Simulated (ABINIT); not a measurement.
# KI (Cmcm): Bethe-Salpeter spectra with ABINIT, part 2 of 3

Wanted: excitons and ε₂ of KI (Cmcm), with cost.

ABINIT 10.8.3; LDA and many-body steps on it, plane waves. Known limits of the many-body steps: not at the basis limit; no spin-orbit coupling; coarse k mesh; bindings not settled in the k mesh.

So far. Step 5 (Excitons): The lowest state lies at 4.391 eV, 1.111 eV under the direct gap. Step 6 (Triplet (no exchange term)): The lowest triplet lies at 4.361 eV; without spin-orbit coupling triplets are dark, so no spectrum is read.

## (7) Beyond Tamm-Dancoff

Level of this step: Bethe-Salpeter equation on LDA with a scissors shift, plane waves, norm-conserving pseudopotentials (ABINIT).

The input, run.abi:

```
acell 3*1.0 Angstrom
rprim 
  2.512660000000 -4.255227000000 0.000000000000
  2.512660000000 4.255227000000 0.000000000000
  0.000000000000 0.000000000000 8.676589000000
ntypat 2
znucl 19 53
natom 4
typat 1 1 2 2
xred 
  0.500000000000 0.500000000000 0.500000000000
  0.500000000000 0.500000000000 0.000000000000
  0.840230000000 0.159770000000 0.250000000000
  0.159770000000 0.840230000000 0.750000000000
pp_dirpath "pseudos"
pseudos "K.upf, I.upf"
ecut 32
ngkpt 3 3 1
nshiftk 1
shiftk 0 0 0
kptopt 1
chksymbreak 0
istwfk *1
occopt 1
irdwfk 1
optdriver 99
bs_calctype 1
mbpt_sciss 2.115 eV
bs_loband 11
nband 20
bs_exchange_term 1
bs_coulomb_term 11
bs_coupling 1
bs_algorithm 1
bs_freq_mesh 0 10 0.1 eV
zcut 0.15 eV
ecuteps 3.6
ecutwfn 16
inclvkb 2
irdscr 1
indata_prefix "in"
outdata_prefix "out"
tmpdata_prefix "tmp"
```

Launch:

```console
$ OMP_NUM_THREADS=1 mpirun -n 4 abinit run.abi > log
```

Numbers of over 12 decimals in the logs are rounded to 6 here.

Log:

```text
.Version 10.8.3 of ABINIT. v10.8.2 released Aug 2026.

 Symmetries : space group Cm c m (# 63); Bravais oC (1-face-center ortho.)
[... echo of the input left out ...]
== DATASET  1 ==================================================================
-   mpi_nproc: 4, omp_nthreads: 1 (-1 if OMP is not activated)

--- !DatasetInfo
iteration_state: {dtset: 1, }
dimensions: {natom: 4, nkpt: 4, mband: 20, nsppol: 1, nspinor: 1, nspden: 1, mpw: 3835, }
cutoff_energies: {ecut:  16.0, pawecutdg:  -1.0, }
electrons: {nelect:   3.20000000E+01, charge:   0.00000000E+00, occopt:   1.00000000E+00, tsmear:   1.00000000E-02, }

 Exciton: Calculation of dielectric properties by solving the Bethe-Salpeter equation
 in frequency domain and reciprocal space on a transitions basis set.
 Based on a program developed by L. Reining, V. Olevano, F. Sottile,
 S. Albrecht, and G. Onida. Incorporated in ABINIT by M. Giantomassi.

.Using double precision arithmetic ; gwpc =  8

[... cell and pseudopotentials left out ...]
--------------------------------------------------------------------------------

 ==== K-mesh for the wavefunctions ====
 Number of points in the irreducible wedge :     4
[... list of points left out ...]
 Together with  8 symmetry operations and time-reversal symmetry
 yields     9 points in the full Brillouin Zone.

 ==== Q-mesh for the screening function ====
 Number of points in the irreducible wedge :     4
[... list of points left out ...]
 Together with  8 symmetry operations and time-reversal symmetry
 yields     9 points in the full Brillouin Zone.

 vcoul_init : cutoff-mode = AUXILIARY_FUNCTION
 q-points for optical limit:   1
     1)      0.000010    0.000020    0.000030
 setmesh: FFT mesh size selected  =    25x   25x   48
[...]
q = (  0.000000  1.301454  0.000000) [r.l.u.]
 q = (  0.000000  0.000000  2.609564) [r.l.u.]
 q = (  0.755706  0.755706  0.000000) [r.l.u.]
 q = ( -1.279799  1.279799  0.000000) [r.l.u.]
 q = (  0.000000  0.000000  2.609564) [r.l.u.]
 Number of electrons calculated from density =   31.9951; Expected =   32.0000
 average of density, n =  0.025554
 r_s =    2.1061
 omega_plasma =   15.4199 [eV]

. Writing resonant excitonic Hamiltonian on file out_BSR; file size=   0.00 [Gb].
. Writing coupling excitonic Hamiltonian on file out_BSC; file size=   0.00 [Gb].
. Direct diagonalization of the full excitonic Hamiltonian, Matrix size= 432
. Using LAPACK sequential version to solve FHv = ev with H positive definite.
 First excitonic eigenvalue:    4.41 [eV].
 Last  excitonic eigenvalue:    9.15 [eV].

 GW  direct gap       5.50  0.00 [eV]
 EXC direct gap       4.41  0.00 [eV]
 EXC binding energy   1.09  0.00 [eV]

 Excitonic eigenvalues up to the GW energy gap [eV]
217 (  4.41  0.00)
218 (  4.47  0.00)
219 (  4.58  0.00)
220 (  4.66  0.00)
221 (  4.72  0.00)

 Macroscopic dielectric function:
 omega [eV] <KS_RPA_nlf>  <GW_RPA_nlf>  <BSE>
   0.0000   2.4292   0.0000   2.0075   0.0000   2.2439  -0.0000
   0.1000   2.4298   0.0019   2.0077   0.0006   2.2443   0.0012
   0.2000   2.4317   0.0037   2.0083   0.0012   2.2455   0.0025
[...]
0.8000   2.4702   0.0160   2.0202   0.0049   2.2710   0.0105
   0.9000   2.4816   0.0184   2.0237   0.0055   2.2784   0.0119

 Writing KS-RPA macroscopic dielectric function without local fields to file: out_RPA_NLF_MDF
 Writing GW-RPA macroscopic dielectric function without local fields to file: out_GW_NLF_MDF
 Writing EXC Macroscopic dielectric function to file: out_EXC_MDF

== END DATASET(S) ==============================================================
================================================================================

 -outvars: echo values of variables after computation  --------
           etotal      0.0000000000E+00
            nband          20
             nkpt           4
          spgroup          63
 [... the other variables as echoed above ...]

 Calculation completed.
```

Run time: 7.7 s. Hardware: 4 MPI ranks of Arm Neoverse V2, shared host; peak memory 0.45 GiB.

Numbers from this step:

```yaml
direct_gap_of_the_transition_levels: 5.502 eV
transitions_in_the_window: 216
lowest_state: 4.41 eV
binding_of_the_lowest_state_below_the_direct_gap: 1.092 eV
coulomb_term_of_one_mesh_cell: 1.182 eV
```

The binding is 0.92 times the screened Coulomb term of one mesh cell (1.18 eV), so it is not shown settled.

The lowest state lies at 4.410 eV, 1.092 eV under the direct gap.

## (8) Dielectric constant by perturbation theory

The response to a uniform field gives ε∞, a yardstick for the screening that GW builds on its mesh.

This step: DFT, LDA, linear response to an electric field, plane waves, norm-conserving pseudopotentials.

The input, run.abi:

```
acell 3*1.0 Angstrom
rprim 
  2.512660000000 -4.255227000000 0.000000000000
  2.512660000000 4.255227000000 0.000000000000
  0.000000000000 0.000000000000 8.676589000000
ntypat 2
znucl 19 53
natom 4
typat 1 1 2 2
xred 
  0.500000000000 0.500000000000 0.500000000000
  0.500000000000 0.500000000000 0.000000000000
  0.840230000000 0.159770000000 0.250000000000
  0.159770000000 0.840230000000 0.750000000000
pp_dirpath "pseudos"
pseudos "K.upf, I.upf"
ecut 32
ngkpt 6 6 4
nshiftk 1
shiftk 0 0 0.5
chksymbreak 0
ndtset 3
nband 16
occopt 1
istwfk *1
nstep 60
tolwfr1 1e-18
iscf2 -3
rfelfd2 2
kptopt2 2
getwfk2 1
tolwfr2 1e-18
rfelfd3 3
kptopt3 2
getwfk3 1
getddk3 2
tolvrs3 1e-08
rfdir 1 1 1
nqpt2 1
nqpt3 1
qpt 0 0 0
prtwf3 0
prtden 0
optforces1 0
optstress1 0
kptopt1 1
indata_prefix "in"
outdata_prefix "out"
tmpdata_prefix "tmp"
```

Log:

```text
.Version 10.8.3 of ABINIT. v10.8.2 released Aug 2026.

 DATASET    1 : space group Cm c m (# 63); Bravais oC (1-face-center ortho.)
[... echo of the input left out ...]
== DATASET  1 ==================================================================
-   mpi_nproc: 4, omp_nthreads: 1 (-1 if OMP is not activated)

--- !DatasetInfo
iteration_state: {dtset: 1, }
dimensions: {natom: 4, nkpt: 26, mband: 16, nsppol: 1, nspinor: 1, nspden: 1, mpw: 10850, }
cutoff_energies: {ecut:  32.0, pawecutdg:  -1.0, }
[...]
(from electric field response)
   if specified in the inputs, charge neutrality has been imposed
     j1       j2             matrix element
  dir pert dir pert     real part    imaginary part

[...]
2    4   3    6        -0.0000000000         0.0000000000
   3    4   3    6        -1.2014091593         0.0000000000

== END DATASET(S) ==============================================================
================================================================================

 -outvars: echo values of variables after computation  --------
          spgroup          63
 [... the other variables as echoed above ...]

 Calculation completed.
```

Elapsed: 9 min, on 4 MPI ranks; peak memory 1.1 GiB; 36 min of CPU time.

The field response gives a mean ε∞ of 2.88, which the model screening below takes as its input.

## (9) Model screening

This step: Bethe-Salpeter equation on LDA with a scissors shift, plane waves, norm-conserving pseudopotentials.

The input, run.abi:

```
acell 3*1.0 Angstrom
rprim 
  2.512660000000 -4.255227000000 0.000000000000
  2.512660000000 4.255227000000 0.000000000000
  0.000000000000 0.000000000000 8.676589000000
ntypat 2
znucl 19 53
natom 4
typat 1 1 2 2
xred 
  0.500000000000 0.500000000000 0.500000000000
  0.500000000000 0.500000000000 0.000000000000
  0.840230000000 0.159770000000 0.250000000000
  0.159770000000 0.840230000000 0.750000000000
pp_dirpath "pseudos"
pseudos "K.upf, I.upf"
ecut 32
ngkpt 3 3 1
nshiftk 1
shiftk 0 0 0
kptopt 1
chksymbreak 0
istwfk *1
occopt 1
irdwfk 1
optdriver 99
bs_calctype 1
mbpt_sciss 2.115 eV
bs_loband 11
nband 27
bs_exchange_term 1
bs_coulomb_term 21
bs_coupling 0
bs_algorithm 2
bs_freq_mesh 0 12 0.1 eV
zcut 0.15 eV
ecuteps 3.6
ecutwfn 16
inclvkb 2
mdf_epsinf 2.88
irdden 1
bs_haydock_niter 300
bs_haydock_tol -0.02 0
indata_prefix "in"
outdata_prefix "out"
tmpdata_prefix "tmp"
```

Log:

```text
.Version 10.8.3 of ABINIT. v10.8.2 released Aug 2026.

 Symmetries : space group Cm c m (# 63); Bravais oC (1-face-center ortho.)
[... echo of the input left out ...]
== DATASET  1 ==================================================================
-   mpi_nproc: 4, omp_nthreads: 1 (-1 if OMP is not activated)

--- !DatasetInfo
iteration_state: {dtset: 1, }
dimensions: {natom: 4, nkpt: 4, mband: 27, nsppol: 1, nspinor: 1, nspden: 1, mpw: 3835, }
cutoff_energies: {ecut:  16.0, pawecutdg:  -1.0, }
[...]
0.1000   3.0376   0.0022   2.4859   0.0007   2.7986   0.0014
   0.2000   3.0398   0.0043   2.4866   0.0015   2.8001   0.0029
[...]
0.8000   3.0844   0.0185   2.5016   0.0061   2.8294   0.0120
   0.9000   3.0976   0.0212   2.5059   0.0069   2.8379   0.0137

== END DATASET(S) ==============================================================
================================================================================

 -outvars: echo values of variables after computation  --------
           etotal      0.0000000000E+00
            nband          27
             nkpt           4
          spgroup          63
 [... the other variables as echoed above ...]

 Calculation completed.
```

The job ended after 18 s (4 MPI ranks; peak memory 0.48 GiB; 71 s of CPU time).

This step gave:

- direct gap of the transition levels: 5.502 eV
- transitions in the window: 594
- Coulomb term of one mesh cell: 1.198 eV

## (10) Empty states on the mesh, 3×3×2 mesh, 32 bands

This step: DFT, LDA, plane waves, norm-conserving pseudopotentials.

The input, run.abi:

```
acell 3*1.0 Angstrom
rprim 
  2.512660000000 -4.255227000000 0.000000000000
  2.512660000000 4.255227000000 0.000000000000
  0.000000000000 0.000000000000 8.676589000000
ntypat 2
znucl 19 53
natom 4
typat 1 1 2 2
xred 
  0.500000000000 0.500000000000 0.500000000000
  0.500000000000 0.500000000000 0.000000000000
  0.840230000000 0.159770000000 0.250000000000
  0.159770000000 0.840230000000 0.750000000000
pp_dirpath "pseudos"
pseudos "K.upf, I.upf"
ecut 32
ngkpt 3 3 2
nshiftk 1
shiftk 0.11 0.21 0.31
kptopt 3
chksymbreak 0
iscf -2
irdden 1
istwfk *1
nband 32
nbdbuf 4
tolwfr 1e-09
nstep 60
prtvol 0
indata_prefix "in"
outdata_prefix "out"
tmpdata_prefix "tmp"
```

Log:

```text
.Version 10.8.3 of ABINIT. v10.8.2 released Aug 2026.

 Symmetries : space group Cm c m (# 63); Bravais oC (1-face-center ortho.)
[... echo of the input left out ...]
== DATASET  1 ==================================================================
-   mpi_nproc: 4, omp_nthreads: 1 (-1 if OMP is not activated)

--- !DatasetInfo
iteration_state: {dtset: 1, }
dimensions: {natom: 4, nkpt: 18, mband: 32, nsppol: 1, nspinor: 1, nspden: 1, mpw: 10844, }
cutoff_energies: {ecut:  32.0, pawecutdg:  -1.0, }
[...]
0.12803    0.18403    0.19621    0.22737    0.23529    0.23761    0.23979    0.24850
   0.27528    0.28430    0.31139    0.31321    0.31846    0.32596    0.34272    0.35147
 prteigrs : prtvol=0 or 1, do not print more k-points.

== END DATASET(S) ==============================================================
================================================================================

 -outvars: echo values of variables after computation  --------
            nband          32
             nkpt          18
          spgroup          63
 [... the other variables as echoed above ...]

 Calculation completed.
```

The job ended after 44 s (4 MPI ranks; peak memory 0.42 GiB; 2.9 min of CPU time).

Numbers from this step:

| Item | Value |
| --- | --- |
| gap | 3.766 eV |
| k of the valence top | 0.0367, 0.07, 0.155 |
| k of the conduction bottom | 0.0367, 0.07, 0.155 |
| least direct gap | 3.766 eV |
| k points computed | 18 |
| lowest point of the top converged band, above the valence top | 8.347 eV |

On this mesh the gap is 3.766 eV.

## (11) Denser, shifted k mesh (3×3×2)

This step: Bethe-Salpeter equation on LDA with a scissors shift, plane waves, norm-conserving pseudopotentials.

Edit run.abi of step 10 so:

```diff
@@ -22,10 +22,23 @@
 chksymbreak 0
-iscf -2
+istwfk *1
+occopt 1
+irdwfk 1
+optdriver 99
+bs_calctype 1
+mbpt_sciss 2.115 eV
+bs_loband 11
+nband 28
+bs_exchange_term 1
+bs_coulomb_term 21
+bs_coupling 0
+bs_algorithm 2
+bs_freq_mesh 0 12 0.1 eV
+zcut 0.15 eV
+ecuteps 3
+ecutwfn 16
+inclvkb 2
+mdf_epsinf 2.88
 irdden 1
-istwfk *1
-nband 32
-nbdbuf 4
-tolwfr 1e-09
-nstep 60
-prtvol 0
+bs_haydock_niter 300
+bs_haydock_tol -0.02 0
 indata_prefix "in"
```

Log:

```text
.Version 10.8.3 of ABINIT. v10.8.2 released Aug 2026.

 Symmetries : space group Cm c m (# 63); Bravais oC (1-face-center ortho.)
[... echo of the input left out ...]
== DATASET  1 ==================================================================
-   mpi_nproc: 4, omp_nthreads: 1 (-1 if OMP is not activated)

--- !DatasetInfo
iteration_state: {dtset: 1, }
dimensions: {natom: 4, nkpt: 18, mband: 28, nsppol: 1, nspinor: 1, nspden: 1, mpw: 3851, }
cutoff_energies: {ecut:  16.0, pawecutdg:  -1.0, }
[...]
0.1000   2.8382   0.0015   2.3732   0.0006   2.6161   0.0010
   0.2000   2.8397   0.0030   2.3738   0.0012   2.6171   0.0021
[...]
0.8000   2.8705   0.0126   2.3858   0.0048   2.6382   0.0086
   0.9000   2.8795   0.0143   2.3892   0.0055   2.6442   0.0097

== END DATASET(S) ==============================================================
================================================================================

 -outvars: echo values of variables after computation  --------
           etotal      0.0000000000E+00
            nband          28
             nkpt          18
          spgroup          63
 [... the other variables as echoed above ...]

 Calculation completed.
```

The job ended after 74 s (4 MPI ranks; peak memory 1.1 GiB).

This step gave:

- direct gap of the transition levels: 5.881 eV
- transitions in the window: 1296
- Coulomb term of one mesh cell: 0.9507 eV

## (12) Empty states on the mesh, 3×3×2 mesh, 32 bands

This step: DFT, LDA, plane waves, norm-conserving pseudopotentials.

Edit run.abi of step 11 so:

```diff
@@ -22,23 +22,10 @@
 chksymbreak 0
+iscf -2
+irdden 1
 istwfk *1
-occopt 1
-irdwfk 1
-optdriver 99
-bs_calctype 1
-mbpt_sciss 2.115 eV
-bs_loband 11
-nband 28
-bs_exchange_term 1
-bs_coulomb_term 21
-bs_coupling 0
-bs_algorithm 2
-bs_freq_mesh 0 12 0.1 eV
-zcut 0.15 eV
-ecuteps 3
-ecutwfn 16
-inclvkb 2
-mdf_epsinf 2.88
-irdden 1
-bs_haydock_niter 300
-bs_haydock_tol -0.02 0
+nband 32
+nbdbuf 4
+tolwfr 1e-09
+nstep 60
+prtvol 0
 indata_prefix "in"
```

Log:

```text
.Version 10.8.3 of ABINIT. v10.8.2 released Aug 2026.

 Symmetries : space group Cm c m (# 63); Bravais oC (1-face-center ortho.)
[... echo of the input left out ...]
== DATASET  1 ==================================================================
-   mpi_nproc: 4, omp_nthreads: 1 (-1 if OMP is not activated)

--- !DatasetInfo
iteration_state: {dtset: 1, }
dimensions: {natom: 4, nkpt: 18, mband: 32, nsppol: 1, nspinor: 1, nspden: 1, mpw: 10844, }
cutoff_energies: {ecut:  32.0, pawecutdg:  -1.0, }
[...]
0.12803    0.18403    0.19621    0.22737    0.23529    0.23761    0.23979    0.24850
   0.27528    0.28430    0.31139    0.31321    0.31846    0.32596    0.34272    0.35147
 prteigrs : prtvol=0 or 1, do not print more k-points.

== END DATASET(S) ==============================================================
================================================================================

 -outvars: echo values of variables after computation  --------
            nband          32
             nkpt          18
          spgroup          63
 [... the other variables as echoed above ...]

 Calculation completed.
```

Run time: 44 s. Hardware: 4 MPI ranks; peak memory 0.42 GiB.

Numbers from this step:

```
gap                                                           : 3.766 eV
k of the valence top                                          : 0.0367, 0.07, 0.155
k of the conduction bottom                                    : 0.0367, 0.07, 0.155
least direct gap                                              : 3.766 eV
k points computed                                             : 18
lowest point of the top converged band, above the valence top : 8.347 eV
```

On this mesh the gap is 3.766 eV.

## (13) Denser, shifted k mesh (3×3×2)

This step: Bethe-Salpeter equation on LDA with a scissors shift, plane waves, norm-conserving pseudopotentials.

Edit run.abi of step 12 so:

```diff
@@ -22,10 +22,23 @@
 chksymbreak 0
-iscf -2
+istwfk *1
+occopt 1
+irdwfk 1
+optdriver 99
+bs_calctype 1
+mbpt_sciss 2.115 eV
+bs_loband 11
+nband 28
+bs_exchange_term 1
+bs_coulomb_term 21
+bs_coupling 0
+bs_algorithm 2
+bs_freq_mesh 0 12 0.1 eV
+zcut 0.15 eV
+ecuteps 3
+ecutwfn 16
+inclvkb 2
+mdf_epsinf 2.88
 irdden 1
-istwfk *1
-nband 32
-nbdbuf 4
-tolwfr 1e-09
-nstep 60
-prtvol 0
+bs_haydock_niter 300
+bs_haydock_tol -0.02 0
 indata_prefix "in"
```

Log:

```text
.Version 10.8.3 of ABINIT. v10.8.2 released Aug 2026.

 Symmetries : space group Cm c m (# 63); Bravais oC (1-face-center ortho.)
[... echo of the input left out ...]
== DATASET  1 ==================================================================
-   mpi_nproc: 4, omp_nthreads: 1 (-1 if OMP is not activated)

--- !DatasetInfo
iteration_state: {dtset: 1, }
dimensions: {natom: 4, nkpt: 18, mband: 28, nsppol: 1, nspinor: 1, nspden: 1, mpw: 3851, }
cutoff_energies: {ecut:  16.0, pawecutdg:  -1.0, }
[...]
0.1000   2.8382   0.0015   2.3732   0.0006   2.6161   0.0010
   0.2000   2.8397   0.0030   2.3738   0.0012   2.6171   0.0021
[...]
0.8000   2.8705   0.0126   2.3858   0.0048   2.6382   0.0086
   0.9000   2.8795   0.0143   2.3892   0.0055   2.6442   0.0097

== END DATASET(S) ==============================================================
================================================================================

 -outvars: echo values of variables after computation  --------
           etotal      0.0000000000E+00
            nband          28
             nkpt          18
          spgroup          63
 [... the other variables as echoed above ...]

 Calculation completed.
```

The job ended after 74 s (4 MPI ranks; peak memory 1 GiB).

Numbers from this step:

* direct gap of the transition levels: 5.881 eV
* transitions in the window: 1296
* Coulomb term of one mesh cell: 0.9507 eV

(Part 2 of 3 ends here.)

[Paths, hosts, dates, memory and timing lines, banners, echoed tables and standing remarks are left out of the program output.]

[Logs are printed without paths, hosts, clocks, repeated set-up lines and the standing remarks that a program may print on its own settings, such as how far it seeks lower states.]

[Runs of the session that timed out or met a known fault of the program may be left out.]

[Hosts, paths, dates, database ids (printed as entryN), source tags and the programs' standing remarks are cut or masked in the printed files.]

[G0W0 gaps are taken among the corrected bands and points alone; a level outside them can change the order at an edge.]

[Where the unnamed code stands beside ABINIT at settings called matched, ABINIT's density can come from a denser mesh and the files from another edition; pairs whose starting gaps differed by over 0.03 eV were left out, so agreement reads better than it is.]
